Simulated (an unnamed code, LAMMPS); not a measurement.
# Glassy 33Al2O3-67P2O5 (mol %) (57 atoms) in motion

How do the atoms of glassy 33Al2O3-67P2O5 (mol %) (57 atoms) move, and what local order do they keep?

Method: Kohn-Sham DFT, PBE, PAW (set soft_2), plane waves, in the unnamed code.

### Step 1. Set-up

The cell holds 57 atoms: 6 Al, 12 P and 39 O. Its edges and angles: a = 9.258 Å, b = 9.258 Å, c = 9.258 Å, α = 90.0°, β = 90.0°, γ = 90.0°. 57 atoms (6 Al, 12 P, 39 O) placed at random at 2.5 g/cm³, melted at 4000 K for 10 ps at fixed volume with the Morse and Coulomb pair potential with partial charges (Pedone, Malavasi, Menziani, Cormack and Segre, J. Phys. Chem. B 110, 11780 (2006)). Quenched from 4000 K to 300 K at 60 K/ps and fixed volume, held 10 ps at zero pressure.

What the set-up can't give: The quench rate of 60 K/ps is orders of magnitude faster than experiment, which tends to freeze in extra defects. The network of bonds at the start is that of the classical potential that made the cell. The Brillouin zone is sampled at Γ only, in a cell whose shortest periodic width is 9 Å.

### Step 2. The classical run that made the cell

A classical potential supplies the starting structure, since it reaches far longer times than DFT.

This step: classical MD, Morse and Coulomb pair potential with partial charges (Pedone, Malavasi, Menziani, Cormack and Segre, J. Phys. Chem. B 110, 11780 (2006)) (LAMMPS 22 Jul 2025 - Update 4).

The input, in.lmp:

```
# melt-quench of Al6P12O39
units metal
atom_style charge
boundary p p p
region box block 0 9.1550 0 9.1550 0 9.1550
create_box 3 box
mass 1 26.9815   # Al
mass 2 30.9738   # P
mass 3 15.9990   # O
create_atoms 1 random 6 666393 NULL overlap 1.5 maxtry 2000
create_atoms 2 random 12 666400 NULL overlap 1.5 maxtry 2000
create_atoms 3 random 39 666407 NULL overlap 1.5 maxtry 2000
pair_style hybrid/overlay pedone 5.5 coul/long 8.0
pair_coeff * * coul/long
pair_coeff 1 3 pedone 0.361581 1.900442 2.164818 0.9   # Al-O
pair_coeff 2 3 pedone 0.831326 2.585833 1.800790 1   # P-O
pair_coeff 3 3 pedone 0.042395 1.379316 3.618701 22   # O-O
set type 1 charge 1.8
set type 2 charge 3
set type 3 charge -1.2
kspace_style pppm 1.0e-4
neigh_modify delay 0 every 1 check yes
thermo_style custom step time temp pe press density
thermo_modify norm yes
timestep 0.002
thermo 100
min_style cg
minimize 1e-4 1e-4 200 2000
reset_timestep 0
velocity all create 4000 666394 mom yes dist gaussian
fix lim all nve/limit 0.05
fix lan all langevin 4000 4000 0.2 666395 zero yes
thermo 500
run 1000 post no
# [... 7 lines left out ...]
fix md all nvt temp 4000 300 0.2
run 30833 post no
unfix md
thermo 1666
fix md all npt temp 300 300 0.2 iso 0 0 2
run 5000 post no
unfix md
write_dump all custom glass.dump id type xs ys zs modify sort id
```

Command:

```
$ lmp -in in.lmp -log none -nocite
```

Numbers of over 12 decimals in the logs are rounded to 6 here.

The program printed:

```text
LAMMPS (22 Jul 2025 - Update 4)
Created orthogonal box = (0 0 0) to (9.155 9.155 9.155)
Created 6 atoms
Created 12 atoms
Created 39 atoms
PPPM initialization ...
  G vector (1/distance) = 0.38163737
  grid = 10 10 10
  estimated relative force accuracy = 7.835999e-05
   Step          Time           Temp          PotEng         Press         Density
         0   0              0             -4.2632499      545118.53      2.5050037
        83   0.166          0             -20.290871      2064.1079      2.5050037
Minimization stats:
  Stopping criterion = energy tolerance
[... 17 lines left out ...]
[... 1 line left out ...]
   Step          Time           Temp          PotEng         Press         Density
[... 12 lines left out ...]
   Step          Time           Temp          PotEng         Press         Density
[... 1 line left out ...]
     38318   76.636         297.26444     -20.435862     -1995.8361      2.4096457
     39984   79.968         304.87512     -20.441438      1162.0723      2.4550893
     41650   83.3           252.58884     -20.444913      12123.409      2.4476195
     41833   83.666         305.7792      -20.445809     -13688.722      2.4220048
```

### Step 3. Dynamics started at 900 K

Without a thermostat the total energy must stay constant, which tests forces and time step. The time step is 1.0 fs.

The input, input.yaml:

```yaml
crystal:
  lattice:
    - [9.2584, 0.0, 0.0]
    - [0.0, 9.2584, 0.0]
    - [0.0, 0.0, 9.2584]
  atoms:
    - { symbol: Al, position: [0.39835, 0.40067, 0.16784] }
    - { symbol: Al, position: [0.024, 0.75179, 0.173] }
    - { symbol: Al, position: [0.63479, 0.67704, 0.41655] }
    - { symbol: Al, position: [0.17798, 0.5343, 0.67646] }
    - { symbol: Al, position: [0.33648, 0.9697, 0.92638] }
    - { symbol: Al, position: [0.8689, 0.1274, 0.88945] }
    - { symbol: P, position: [0.24822, 0.05187, 0.57617] }
    - { symbol: P, position: [0.9577, 0.80124, 0.84924] }
    - { symbol: P, position: [0.93175, 0.1637, 0.54839] }
    - { symbol: P, position: [0.7848, 0.49097, 0.17933] }
    - { symbol: P, position: [0.60556, 0.14375, 0.09211] }
    - { symbol: P, position: [0.63404, 0.45441, 0.87551] }
    - { symbol: P, position: [0.2808, 0.76053, 0.41846] }
    - { symbol: P, position: [0.38539, 0.62641, 0.92522] }
    - { symbol: P, position: [0.14022, 0.18338, 0.09225] }
    - { symbol: P, position: [0.79603, 0.96317, 0.31164] }
    - { symbol: P, position: [0.37887, 0.33745, 0.5088] }
    - { symbol: P, position: [0.84351, 0.47018, 0.62096] }
    - { symbol: O, position: [0.87854, 0.14438, 0.70398] }
    - { symbol: O, position: [0.35939, 0.40398, 0.35927] }
    - { symbol: O, position: [0.52958, 0.26865, 0.16745] }
    - { symbol: O, position: [0.52606, 0.33487, 0.88673] }
    - { symbol: O, position: [0.85608, 0.06502, 0.43616] }
    - { symbol: O, position: [0.91152, 0.59442, 0.19099] }
    - { symbol: O, position: [0.5031, 0.0456, 0.01352] }
    - { symbol: O, position: [0.26296, 0.57771, 0.83417] }
    - { symbol: O, position: [0.19226, 0.74622, 0.28288] }
    - { symbol: O, position: [0.02268, 0.20882, 0.97697] }
    - { symbol: O, position: [0.21256, 0.04708, 0.02945] }
    - { symbol: O, position: [0.29826, 0.02338, 0.73035] }
    - { symbol: O, position: [0.92328, 0.89174, 0.24055] }
    - { symbol: O, position: [0.704, 0.84997, 0.38814] }
    - { symbol: O, position: [0.04301, 0.74643, 0.98168] }
    - { symbol: O, position: [0.99151, 0.51011, 0.67444] }
    - { symbol: O, position: [0.72805, 0.18309, 0.98695] }
    - { symbol: O, position: [0.52799, 0.36882, 0.55785] }
    - { symbol: O, position: [0.894, 0.32457, 0.53364] }
    - { symbol: O, position: [0.7223, 0.48376, 0.02012] }
    - { symbol: O, position: [0.89119, 0.94425, 0.9116] }
    - { symbol: O, position: [0.82888, 0.70615, 0.81407] }
    - { symbol: O, position: [0.40358, 0.56283, 0.07576] }
    - { symbol: O, position: [0.77156, 0.57442, 0.52131] }
    - { symbol: O, position: [0.21481, 0.66035, 0.53663] }
    - { symbol: O, position: [0.65956, 0.56289, 0.2591] }
    - { symbol: O, position: [0.43817, 0.71546, 0.41479] }
    - { symbol: O, position: [0.68557, 0.04329, 0.21145] }
    - { symbol: O, position: [0.05444, 0.84164, 0.723] }
    - { symbol: O, position: [0.53086, 0.58566, 0.84753] }
    - { symbol: O, position: [0.34718, 0.16984, 0.51424] }
    - { symbol: O, position: [0.81854, 0.33958, 0.2163] }
    - { symbol: O, position: [0.24806, 0.3097, 0.10071] }
    - { symbol: O, position: [0.26159, 0.38769, 0.60965] }
    - { symbol: O, position: [0.37452, 0.78875, 0.93435] }
    - { symbol: O, position: [0.74826, 0.43294, 0.75365] }
    - { symbol: O, position: [0.09395, 0.12198, 0.56246] }
    - { symbol: O, position: [0.105, 0.14517, 0.24808] }
    - { symbol: O, position: [0.26428, 0.9129, 0.48151] }
kpoints:
  mp_grid: { grid: [1, 1, 1] }
hamiltonian:
  xc: pbe
scf:
  occupations: { method: fermi_dirac, width: 0.078 }
output:
  forces: true
  stress: true
md:
  timestep: 1.0
  n_steps: 200
  ensemble: nve
  temperature: 900
  initial_velocities: maxwell_boltzmann
  seed: 8040
```

Command:

```
$ dft run input.yaml --threads 4 --pin off --max-ram 8192MiB --backend cpu --events-out ev --progress --plain --runs-dir out
```

The program printed:

```text
Warning: md: disabling space-group detection — thermal motion breaks the input geometry's symmetry, so no spatial operation reduces the k-mesh or symmetrises the density; time reversal is kept, so that k and −k are solved as one point where they differ and the mesh holds both, and exact exchange and, on two spinor components, a DFT+U term hold to it where the run has them: [...]
Warning: output.stress: scf.convergence.dr2_threshold = 5.7e-8 eV (the default of an md: trajectory) is looser than the 5.7e-9 eV advised for a printed stress (1e-10 eV for each atom of the cell: 57). What an SCF threshold leaves in a stress goes as its square root, and in the free energy as the threshold itself, and one threshold admits the most on a small cell: [...]
Engine: dft, aarch64-unknown-linux-gnu
Pseudopotentials: kind: paw
Pseudopotential: Al, paw, valence charge 3, recommended cutoff 420 eV (normal), Al.paw
Pseudopotential: P, paw, valence charge 5, recommended cutoff 420 eV (normal), P.paw
Pseudopotential: O, paw, valence charge 6, recommended cutoff 420 eV (normal), O.paw
[... 5 lines on functional and potentials left out ...]
Crystal: 57 atoms, lattice volume = 793.611 Å³
Basis set: ecut = 420 eV, 15515 PW (Γ), exchange–correlation on 128×128×128 points (8 copies of the dense FFT grid, shifted against one another)
Bands: 213, of which v1, the nominal top of the filled ones, is band 156 counted from 1 (155 counted from 0)
Symmetry: 1 space group operations
k-points: 1
[... 7 lines on functional and potentials left out ...]
Initial density: superposition of atomic densities (neutral atoms: chi_scale 0, normalization atom), corrected by the library's trained network
Initial wavefunctions: pseudopotential atomic-orbital guess
Functional: x = pbe(κ = 0.804, μ = 0.219515), c = pbe(β = 0.066725)
SCF iter   1: F=—  HF=-34450.535532 eV  |F-HF|=—  |Δ(HF+E_count)|=         —  Δρ=5.83e-3  dr2=4.96e-1  ethr=1.77e-3  ⟨swp⟩=7.0  Hψ=1126  notcnv=0  defer=42
preconditioner: auto → Resta (q_TF=auto, 2.335 Å⁻¹)  ε∞=3.0  [insulator: Δε(μ)=2.044 eV  Ē_g=16.349 eV  σ=0.078 eV  W_gap=1.00  n_scr=170 (ndim 8)  ℏωp=23.3 eV  f_vac=0.202  D(μ)=0.00/eV (n_scr^D=0)  ε∞_Penn≈3.0]
SCF iter   2: F=—  HF=-34450.407790 eV  |F-HF|=—  |Δ(HF+E_count)|=   1.28e-1  Δρ=2.94e-3  dr2=1.08e-1  ethr=1.59e-4  ⟨swp⟩=2.0  Hψ=370  notcnv=0  defer=52
SCF iter   3: F=—  HF=-34450.378184 eV  |F-HF|=—  |Δ(HF+E_count)|=   2.96e-2  Δρ=1.23e-3  dr2=3.40e-2  ethr=3.46e-5  ⟨swp⟩=3.0  Hψ=293  notcnv=0  defer=52
SCF iter   4: F=—  HF=-34450.366526 eV  |F-HF|=—  |Δ(HF+E_count)|=   1.17e-2  Δρ=6.61e-4  dr2=3.60e-3  ethr=1.09e-5  ⟨swp⟩=3.0  Hψ=283  notcnv=0  defer=52
SCF iter   5: F=—  HF=-34450.366092 eV  |F-HF|=—  |Δ(HF+E_count)|=   4.34e-4  Δρ=3.27e-4  dr2=7.61e-4  ethr=1.16e-6  ⟨swp⟩=3.0  Hψ=404  notcnv=0  defer=49
SCF iter   6: F=—  HF=-34450.366046 eV  |F-HF|=—  |Δ(HF+E_count)|=   4.59e-5  Δρ=9.17e-5  dr2=6.04e-5  ethr=2.44e-7  ⟨swp⟩=3.0  Hψ=296  notcnv=0  defer=49
SCF iter   7: F=—  HF=-34450.366284 eV  |F-HF|=—  |Δ(HF+E_count)|=   2.38e-4  Δρ=5.74e-5  dr2=2.30e-5  ethr=1.94e-8  ⟨swp⟩=3.0  Hψ=357  notcnv=0  defer=49
SCF iter   8: F=—  HF=-34450.367629 eV  |F-HF|=—  |Δ(HF+E_count)|=   1.35e-3  Δρ=1.45e-5  dr2=1.98e-6  ethr=7.38e-9  ⟨swp⟩=3.0  Hψ=291  notcnv=0  defer=49
SCF iter   9: F=—  HF=-34450.367630 eV  |F-HF|=—  |Δ(HF+E_count)|=   5.96e-7  Δρ=6.46e-6  dr2=3.35e-7  ethr=6.35e-10  ⟨swp⟩=3.0  Hψ=310  notcnv=0  defer=49
SCF iter  10: F=—  HF=-34450.367630 eV  |F-HF|=—  |Δ(HF+E_count)|=   1.17e-9  Δρ=3.08e-6  dr2=6.54e-8  ethr=1.83e-11  ⟨swp⟩=6.0  Hψ=780  notcnv=0
SCF iter  11: F=-34450.367630 eV  HF=-34450.367630 eV  |F-HF|=1.44e-9  |Δ(HF+E_count)|=   6.37e-9  Δρ=8.91e-7  dr2=5.67e-9  ethr=1.83e-11  ⟨swp⟩=5.0  Hψ=643  notcnv=0
SCF 1 converged in 11 iterations: F = -34450.367630 eV  dr2 = 5.67e-9
  greatest PAW one-centre occupation: 0.876 electrons in one spin orbital (limit 2), on the O atom at site 21 (counted from 0), in its partial waves of l = 0
md step     0: t =     0.00 fs  T =   900.0 K  F+E_penalty+E_count = -34450.36763007 eV  E_kin = 6.514704 eV  conserved = -34443.85292612 eV  P_inst = 2.8851 GPa  (11 SCF iters)
[... from here on, the SCF cycles and remarks between the steps are left out ...]
md step     1: t =     1.00 fs  T =   895.5 K  F+E_penalty+E_count = -34450.33463437 eV  E_kin = 6.481845 eV  conserved = -34443.85278933 eV  P_inst = 3.1122 GPa  (9 SCF iters)
md step     2: t =     2.00 fs  T =   886.3 K  F+E_penalty+E_count = -34450.26756388 eV  E_kin = 6.415378 eV  conserved = -34443.85218577 eV  P_inst = 3.3446 GPa  (9 SCF iters)
md step     3: t =     3.00 fs  T =   873.8 K  F+E_penalty+E_count = -34450.17613483 eV  E_kin = 6.325012 eV  conserved = -34443.85112306 eV  P_inst = 3.5640 GPa  (9 SCF iters)
md step     4: t =     4.00 fs  T =   860.3 K  F+E_penalty+E_count = -34450.07716429 eV  E_kin = 6.227399 eV  conserved = -34443.84976486 eV  P_inst = 3.7480 GPa  (9 SCF iters)
md step     5: t =     5.00 fs  T =   848.7 K  F+E_penalty+E_count = -34449.99187268 eV  E_kin = 6.143448 eV  conserved = -34443.84842458 eV  P_inst = 3.8721 GPa  (5 SCF iters)
[...]
md step    10: t =    10.00 fs  T =   876.8 K  F+E_penalty+E_count = -34450.19742214 eV  E_kin = 6.346824 eV  conserved = -34443.85059769 eV  P_inst = 3.0187 GPa  (9 SCF iters)
md step    11: t =    11.00 fs  T =   892.2 K  F+E_penalty+E_count = -34450.31074176 eV  E_kin = 6.458558 eV  conserved = -34443.85218419 eV  P_inst = 2.5447 GPa  (4 SCF iters)
md step    12: t =    12.00 fs  T =   903.8 K  F+E_penalty+E_count = -34450.39553740 eV  E_kin = 6.542034 eV  conserved = -34443.85350321 eV  P_inst = 2.0003 GPa  (4 SCF iters)
md step    13: t =    13.00 fs  T =   908.4 K  F+E_penalty+E_count = -34450.42998686 eV  E_kin = 6.575625 eV  conserved = -34443.85436154 eV  P_inst = 1.4065 GPa  (4 SCF iters)
md step    14: t =    14.00 fs  T =   904.2 K  F+E_penalty+E_count = -34450.39969504 eV  E_kin = 6.545065 eV  conserved = -34443.85463022 eV  P_inst = 0.7835 GPa  (4 SCF iters)
md step    15: t =    15.00 fs  T =   890.5 K  F+E_penalty+E_count = -34450.29986298 eV  E_kin = 6.445631 eV  conserved = -34443.85423172 eV  P_inst = 0.1492 GPa  (4 SCF iters)
md step    16: t =    16.00 fs  T =   868.0 K  F+E_penalty+E_count = -34450.13651816 eV  E_kin = 6.283356 eV  conserved = -34443.85316184 eV  P_inst = -0.4822 GPa  (4 SCF iters)
md step    17: t =    17.00 fs  T =   839.2 K  F+E_penalty+E_count = -34449.92637849 eV  E_kin = 6.074827 eV  conserved = -34443.85155186 eV  P_inst = -1.1008 GPa  (4 SCF iters)
md step    18: t =    18.00 fs  T =   807.5 K  F+E_penalty+E_count = -34449.69455539 eV  E_kin = 5.844857 eV  conserved = -34443.84969867 eV  P_inst = -1.7003 GPa  (3 SCF iters)
md step    19: t =    19.00 fs  T =   776.6 K  F+E_penalty+E_count = -34449.46974871 eV  E_kin = 5.621735 eV  conserved = -34443.84801390 eV  P_inst = -2.2763 GPa  (4 SCF iters)
md step    20: t =    20.00 fs  T =   750.3 K  F+E_penalty+E_count = -34449.27781887 eV  E_kin = 5.430933 eV  conserved = -34443.84688574 eV  P_inst = -2.8246 GPa  (9 SCF iters)
md step    21: t =    21.00 fs  T =   730.7 K  F+E_penalty+E_count = -34449.13580926 eV  E_kin = 5.289280 eV  conserved = -34443.84652916 eV  P_inst = -3.3386 GPa  (4 SCF iters)
md step    22: t =    22.00 fs  T =   718.6 K  F+E_penalty+E_count = -34449.04859439 eV  E_kin = 5.201667 eV  conserved = -34443.84692771 eV  P_inst = -3.8086 GPa  (4 SCF iters)
md step    23: t =    23.00 fs  T =   713.0 K  F+E_penalty+E_count = -34449.00908368 eV  E_kin = 5.161204 eV  conserved = -34443.84787958 eV  P_inst = -4.2220 GPa  (4 SCF iters)
[...]
md step   193: t =   193.00 fs  T =  1025.1 K  F+E_penalty+E_count = -34451.26667534 eV  E_kin = 7.420550 eV  conserved = -34443.84612541 eV  P_inst = 0.3725 GPa  (4 SCF iters)
md step   194: t =   194.00 fs  T =  1047.4 K  F+E_penalty+E_count = -34451.42890578 eV  E_kin = 7.581632 eV  conserved = -34443.84727352 eV  P_inst = 0.3084 GPa  (4 SCF iters)
md step   195: t =   195.00 fs  T =  1077.2 K  F+E_penalty+E_count = -34451.64644459 eV  E_kin = 7.797109 eV  conserved = -34443.84933526 eV  P_inst = 0.1809 GPa  (4 SCF iters)
md step   196: t =   196.00 fs  T =  1110.1 K  F+E_penalty+E_count = -34451.88729944 eV  E_kin = 8.035509 eV  conserved = -34443.85179084 eV  P_inst = 0.0049 GPa  (4 SCF iters)
md step   197: t =   197.00 fs  T =  1141.0 K  F+E_penalty+E_count = -34452.11322527 eV  E_kin = 8.259186 eV  conserved = -34443.85403895 eV  P_inst = -0.2000 GPa  (4 SCF iters)
md step   198: t =   198.00 fs  T =  1165.1 K  F+E_penalty+E_count = -34452.28899566 eV  E_kin = 8.433422 eV  conserved = -34443.85557344 eV  P_inst = -0.4130 GPa  (4 SCF iters)
md step   199: t =   199.00 fs  T =  1179.0 K  F+E_penalty+E_count = -34452.39029308 eV  E_kin = 8.534201 eV  conserved = -34443.85609169 eV  P_inst = -0.6158 GPa  (4 SCF iters)
md step   200: t =   200.00 fs  T =  1181.6 K  F+E_penalty+E_count = -34452.40853613 eV  E_kin = 8.553016 eV  conserved = -34443.85552055 eV  P_inst = -0.7953 GPa  (9 SCF iters)
SCF converged after 9 iterations
Free energy (F): -34452.408536 eV
Harris-Foulkes:  -34452.408536 eV  (|F-HF|=4.55e-9)
Internal energy: -34452.408536 eV  (E = F + TS)
E sigma→0 (E₀):  -34452.408536 eV
Entropy (-TS):   -0.000000 eV (-0.000 meV/atom)
Fermi energy:    4.941562 eV
--- Per-component energies (eV) ---
  E_band       = -1701.342634
  E_kinetic    = 7992.047795
  E_local      = -22997.830149  (includes V_loc(G=0)·N_el)
  E_nonlocal   = 2288.457166
  E_hartree    = 8573.671096
  E_xc         = -3876.154851
  E_vxc        = -4603.901353  (∫ρ·V_xc dr)
  E_paw        = -15817.841479  (= ΣΔE_a)
  E_vpaw       = -1527.555680  (= ΣTr[D̂ρ^β])
  E_aug_tail   = 0.097954  (compensation charges beyond the density's cutoff)
  E_ewald      = -10614.856067
  E_smearing   = -0.000000  (= −TS)
  E_closure    = 0.000000  (closes the sum)
  Σ components = -34452.408536   (vs F -34452.408536, Δ=0.00e0)
--- Forces (eV/Å), atoms counted from 1 ---
  atom   1  Al    -1.42320153    -0.29073869     0.21196621
  atom   2  Al    -1.29504909     0.19465162     1.98500732
  atom   3  Al     0.07333620    -0.25078659    -0.46100039
  atom   4  Al     1.27168628     0.87090634    -0.91900847
  atom   5  Al     1.99518970    -0.69725153     0.95721903
  atom   6  Al     0.62831223    -0.65823125     0.82626459
  atom   7  P     -1.61231105     1.35869956    -1.75953778
  atom   8  P     -1.44316369    -0.11883002    -0.41974978
  atom   9  P      2.01418586    -3.62685809    -2.10259098
  atom  10  P     -1.69610661    -0.75734418     0.67886979
  atom  11  P      2.13832690    -1.89022465    -1.30141362
  atom  12  P      0.05012899    -1.00591888     3.35612918
  atom  13  P     -2.00491248     1.63584648    -0.12680006
  atom  14  P     -0.58616237     1.18833719    -0.27988244
[...]
atom  56  O      0.97035758     0.66114763    -1.23324106
  atom  57  O      0.42429285     1.68625550     0.47877557
  max |Σ_I F_I| component: 8.85e-5 eV/Å
--- Stress (GPa, compression-positive) ---
       -3.511151      -1.328387      -2.727274
       -1.328385      -2.011686      -1.679450
       -2.727268      -1.679454      -0.378026
  P = ⅓ Tr σ = -1.9670 GPa (-19.670 kbar)
--- MD trajectory: 200 steps, t = 0.0 → 200.0 fs ---
  final state: T = 1181.6 K   F+E_penalty+E_count = -34452.40853613 eV   E_kin = 8.553016 eV
  conserved energy: peak-to-peak 1.054e-2 eV (1.849e-4 eV/atom) over 200.0 fs
```

The job ended after 8.9 min (4 threads of Arm Neoverse V1, shared host; peak memory 0.86 GiB).

The program notes that the SCF threshold is loose for the stress and it switched symmetry off.

Rows from the run:

| time (fs) | T (K) | potential (meV/atom) | conserved (meV/atom) |
| --- | --- | --- | --- |
| 0.0 | 900 | 0.0 | 0.00 |
| 13.0 | 908 | -1.1 | -0.03 |
| 27.0 | 707 | 24.5 | 0.02 |
| 40.0 | 770 | 16.6 | 0.02 |
| 53.0 | 759 | 18.0 | 0.05 |
| 67.0 | 870 | 3.8 | 0.01 |
| 80.0 | 889 | 1.4 | 0.06 |
| 93.0 | 909 | -1.1 | 0.05 |
| 107.0 | 1054 | -19.6 | -0.01 |
| 120.0 | 996 | -12.2 | 0.02 |
| 133.0 | 891 | 1.2 | 0.09 |
| 147.0 | 1111 | -26.7 | 0.05 |
| 160.0 | 1143 | -30.9 | 0.03 |
| 173.0 | 1157 | -32.7 | 0.00 |
| 187.0 | 1043 | -18.2 | 0.00 |
| 200.0 | 1182 | -35.8 | -0.05 |

Mean square displacement from the first frame to the last: Al 0.32 Å², P 0.46 Å², O 0.59 Å².

[end of part 1 of 3]

[Logs are printed without paths, hosts, clocks, repeated set-up lines and the standing remarks that a program may print on its own settings, such as how far it seeks lower states.]

[Hosts, paths, dates, database ids (printed as entryN), source tags and the programs' standing remarks are cut or masked in the printed files.]
